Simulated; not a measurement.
# Thermal amplitudes and Debye–Waller factors of Al and O in corundum at 300 K from self force constants

Thermal motion weakens the diffracted beams of corundum, α-Al₂O₃, most of all at high angle. Anyone who refines its structure or designs sapphire X-ray optics therefore needs the mean-square displacements of Al and O. The full answer requires all the phonons. This note asks how far one number per atom will go: the self force constant Φ, the restoring force per unit displacement when that atom alone is moved.

## From the spectrum to the amplitude

For a harmonic crystal, the mean-square displacement of an atom of mass M along one direction is

U = ⟨u²⟩ = (ħ/2M) ⟨coth(ħω/2k_BT)/ω⟩

The average runs over the atom's projected spectrum, in which each mode counts by the atom's share of its squared eigenvector. The diagonal element of the dynamical matrix fixes one moment of this spectrum:

Φ = M⟨ω²⟩

Both atoms sit on anisotropic sites. Taking a third of the trace of Φ and of U averages over the three directions and leaves the relation intact. What remains to be assumed is the shape of the spectrum.

**Einstein.** The neighbours are held fixed, and the spectrum is a single line at ω_E² = Φ/M. With k_BΘ_E = ħω_E,

U_E = ħ²/(2Mk_BΘ_E) · coth(Θ_E/2T)

This is a lower bound. The expansion coth(z)/z = Σ 1/(z² + n²π²), over all integers n, is convex in z², so any spread of ω² about its mean raises the average. Physically, neighbours yield, and in long acoustic waves they move along with the atom.

**Debye.** The spectrum is taken as 3ω²/ω_D³ up to a cutoff. Its mean square is (3/5)ω_D², so ω_D² = (5/3)Φ/M. With x = Θ_D/T, integration gives

U_D = 3ħ²T/(Mk_BΘ_D²) · [φ(x) + x/4]

φ(x) = (1/x) ∫₀ˣ t dt/(eᵗ − 1)

Each atom has its own Θ_D here, which is not the Debye temperature of the crystal's heat capacity.

In the classical limit U = k_BT⟨ω⁻²⟩/M. The Einstein line then gives k_BT/Φ and the Debye shape 9/5 of that.

## Data for corundum

| quantity | symbol | value | unit | origin |
| --- | --- | --- | --- | --- |
| temperature | T | 300 | K | chosen condition |
| sin θ/λ of a reflection | sinθ/λ | 0.5 | 1/Å | chosen condition |
| shortest interatomic distance | d | 1.862 | Å | computed [1] |
| highest frequency of the computed spectrum | ν~_max | 877.1 | cm⁻¹ | computed [1] |
| geometric mean frequency of the spectrum | ν~_log | 455.4 | cm⁻¹ | computed [1] |
| mass of Al | M_Al | 26.982 | u | tabulated atomic mass (natural abundance) |
| self force constant of Al, a third of the trace | Φ_Al | 20.30 | eV/Å² | computed [1] |
| mass of O | M_O | 15.999 | u | tabulated atomic mass (natural abundance) |
| self force constant of O, a third of the trace | Φ_O | 17.83 | eV/Å² | computed [1] |

[1] Computed: unnamed code, DFT PBE+D3(BJ), scalar-relativistic, plane waves, PAW; PAW set soft_1.

Constants: ħ = 1.0546×10⁻³⁴ J s; k_B = 1.3806×10⁻²³ J/K; u = 1.6605×10⁻²⁷ kg; e = 1.6022×10⁻¹⁹ C.

The runs behind the computed values (settings):

| task | program | k mesh | q mesh or supercell | cutoff | occupations | volume an atom (Å³) | gap on the mesh (eV) |
| --- | --- | --- | --- | --- | --- | --- | --- |
| phonons by linear response | unnamed code | 6×6×6 | 2×2×2 | 420 eV | fixed | 8.5940 | 6.08 |

A temperature of 300 K corresponds to roughly 210 cm⁻¹, less than half the geometric mean frequency of 455.4 cm⁻¹. The quantum formulas are therefore needed.

## Aluminium

One eV/Å² is e × 10²⁰ in N/m, so Φ is 325.2 N/m and the mass is 4.480×10⁻²⁶ kg:

Θ_E = (ħ/k_B) √(Φ/M) = 7.639×10⁻¹² × √(325.2 / 4.480×10⁻²⁶) = 650.8 K

With Θ_E/2T = 1.085 and coth(1.085) = 1.258,

U_E = (1.0546×10⁻³⁴)² / (8.051×10⁻⁴⁶) × 1.258 × 10²⁰ = 0.00174 Å²

The denominator is 2Mk_BΘ_E, and the factor 10²⁰ turns m² into Å².

For the Debye shape,

x = √(5/3) × 650.8/300 = 2.801

The integral is done by Simpson's rule with eight intervals: a third of the step, times the weighted sum of the integrand.

Integrand t/(eᵗ − 1) at 9 even points from 0 to the upper limit (arithmetic):

| t | integrand | Simpson weight |
| --- | --- | --- |
| 0 | 1.000 | 1 |
| 0.3501 | 0.8351 | 4 |
| 0.7003 | 0.6904 | 2 |
| 1.050 | 0.5651 | 4 |
| 1.401 | 0.4581 | 2 |
| 1.751 | 0.3679 | 4 |
| 2.101 | 0.2929 | 2 |
| 2.451 | 0.2312 | 4 |
| 2.801 | 0.1812 | 1 |

The integral is 1.408, and

φ + x/4 = 1.408/2.801 + 2.801/4 = 1.203

U_D = 3 × (1.0546×10⁻³⁴)² / (1.456×10⁻⁴⁵) × 1.203 × 10²⁰ = 0.00276 Å²

where the denominator is Mk_BTx².

## Oxygen

The same steps, with Φ = 285.7 N/m and M = 2.657×10⁻²⁶ kg, give

Θ_E = 7.639×10⁻¹² × √(285.7 / 2.657×10⁻²⁶) = 792.1 K

U_E = (1.0546×10⁻³⁴)² / (5.810×10⁻⁴⁶) × 1.154 × 10²⁰ = 0.00221 Å²

x = √(5/3) × 792.1/300 = 3.409

Integrand t/(eᵗ − 1) at 9 even points from 0 to the upper limit (arithmetic):

| t | integrand | Simpson weight |
| --- | --- | --- |
| 0 | 1.000 | 1 |
| 0.4261 | 0.8020 | 4 |
| 0.8522 | 0.6337 | 2 |
| 1.278 | 0.4934 | 4 |
| 1.704 | 0.3789 | 2 |
| 2.131 | 0.2871 | 4 |
| 2.557 | 0.2150 | 2 |
| 2.983 | 0.1591 | 4 |
| 3.409 | 0.1166 | 1 |

The integral is 1.497, and

φ + x/4 = 1.497/3.409 + 3.409/4 = 1.291

U_D = 3 × (1.0546×10⁻³⁴)² / (1.279×10⁻⁴⁵) × 1.291 × 10²⁰ = 0.00337 Å²

## Debye–Waller factors

For Al in the Debye picture,

B = 8π²U_D = 8π² × 0.00276 = 0.218 Å²

The same factor, 8π² ≈ 79, gives about 0.27 Å² for O. The Einstein amplitudes give about 0.14 Å² for Al and 0.17 Å² for O.

An atom's scattering amplitude is damped by exp[−B(sin θ/λ)²], and the intensity by the square of this. If all atoms had the Debye B of Al, a reflection at sin θ/λ = 0.5 Å⁻¹ would keep the fraction

exp(−2 × 0.218 × 0.5²) = 0.897

of its intensity. In amplitude, Al loses about 5 % and O between 6 and 7 %. The Einstein picture would put these losses at only about 3 and 4 %.

## Against the full phonon sum

| quantity | by hand | reference | unit | hand value less reference |
| --- | --- | --- | --- | --- |
| Einstein amplitude of Al, against the sum over the full harmonic spectrum (a third of the trace of U) | 0.00174 | 0.00296 (a) | Å² | −0.00122 (−41 %) |
| Debye amplitude of Al, against the same | 0.00276 | 0.00296 (a) | Å² | −2.0×10⁻⁴ (−6.8 %) |
| Einstein amplitude of O, against the sum over the full harmonic spectrum (a third of the trace of U) | 0.00221 | 0.00335 (a) | Å² | −0.00114 (−34 %) |
| Debye amplitude of O, against the same | 0.00337 | 0.00335 (a) | Å² | +2.0×10⁻⁵ (+0.6 %) |

(a) Full calculation, as in [1].

The reference is a sum over the full harmonic spectrum at the same level of theory, so the comparison tests the assumed spectral shape and not the forces.

The Einstein values fall short by 41 % and 34 %, on the side the bound requires. Most of the gap closes once the single line is replaced by a Debye spectrum with the same ⟨ω²⟩, which brings in modes below the Einstein frequency, where the amplitude per mode is larger.

The Debye value for O agrees with the reference, and that for Al is 6.8 % low. The reference itself lies slightly low, because its finite summation mesh misses part of the longest waves. At low frequency the average weights modes by ω⁻² while their density grows as ω², so every frequency interval contributes equally. The missing part thus shrinks only in proportion to the mesh spacing; here it is a matter of a couple of per cent. Filling it in would widen the miss for Al and turn the slight excess for O into a deficit.

The miss for Al therefore lies in the shape of the spectrum, since the forces and ⟨ω²⟩ are the same on both sides. The Debye cutoffs lie near 600 cm⁻¹ for Al and 700 cm⁻¹ for O, while the computed spectrum reaches 877.1 cm⁻¹. Weight above the cutoff must be balanced by weight lower down to keep ⟨ω²⟩ fixed, and this tends to raise U. The full calculation indeed has zone-centre modes carried almost wholly by Al near 300 and 400 cm⁻¹, below the Einstein frequency of Al. The agreement for O supports one average over the spectrum, not the Debye shape in detail.

One force constant per atom thus goes a long way: with the Debye shape it gives both amplitudes to within about 7 % of the full harmonic sum, while the Einstein picture gives only a lower bound.

For use with measured intensities, errors of the forces count as well. A small relative error in Φ changes U by at most about the same fraction, since U varies between Φ^(−1/2) at low temperature and Φ⁻¹ in the classical limit. Thermal expansion, anharmonicity and static disorder make measured values larger than a harmonic estimate.

## Range of validity

The harmonic picture requires displacements small against the bond length. For Al at 300 K,

√(3U_D)/d = √(3 × 0.00276)/1.862 = 0.049

which is about half of the tenth or so at which crystals typically melt.

- **Low temperature.** The formulas hold down to T = 0, where zero-point motion remains. The Debye shape then has ⟨1/ω⟩ = 3/(2ω_D), and U_D exceeds U_E by only (3/2)√(3/5) ≈ 1.2. The choice of shape matters least here.
- **High temperature.** Well above Θ_D/2 the amplitudes grow linearly with T, and the ratio U_D/U_E approaches 9/5. As expansion softens the lattice, frequencies recomputed at the expanded volume take over, and closer to melting, molecular dynamics.
- **Size.** In particles of a few nanometres, many atoms lie at the surface with fewer neighbours and smaller Φ, and the longest waves are cut off. The particle's own modes are then needed.
- **Doping.** A substituted ion needs its own Φ and M, and the static shifts around it add to the apparent B.
- **Strong anharmonic coupling.** Near a soft-mode transition ⟨ω²⟩ says little about ⟨ω⁻²⟩, and temperature-dependent phonons must replace both pictures. Corundum at ordinary conditions is far from this case.

Wall times in the study that this comes from, which may hold more runs than are used here (PBE+D3(BJ), Al2O3, 10 atoms, k-mesh 6×6×6, cutoff 420 eV), all on 4 threads of Intel Xeon at 2.50GHz (Skylake/Cascade Lake), shared host:

| run | q-mesh | runs | wall time |
| --- | --- | --- | --- |
| cell relaxation | – | 2 | 7.5 to 22 s each |
| DFPT phonons | 2×2×2 | 1 | 5.7 min |

[Starting structures of one or more of these runs were taken from the Crystallography Open Database.]
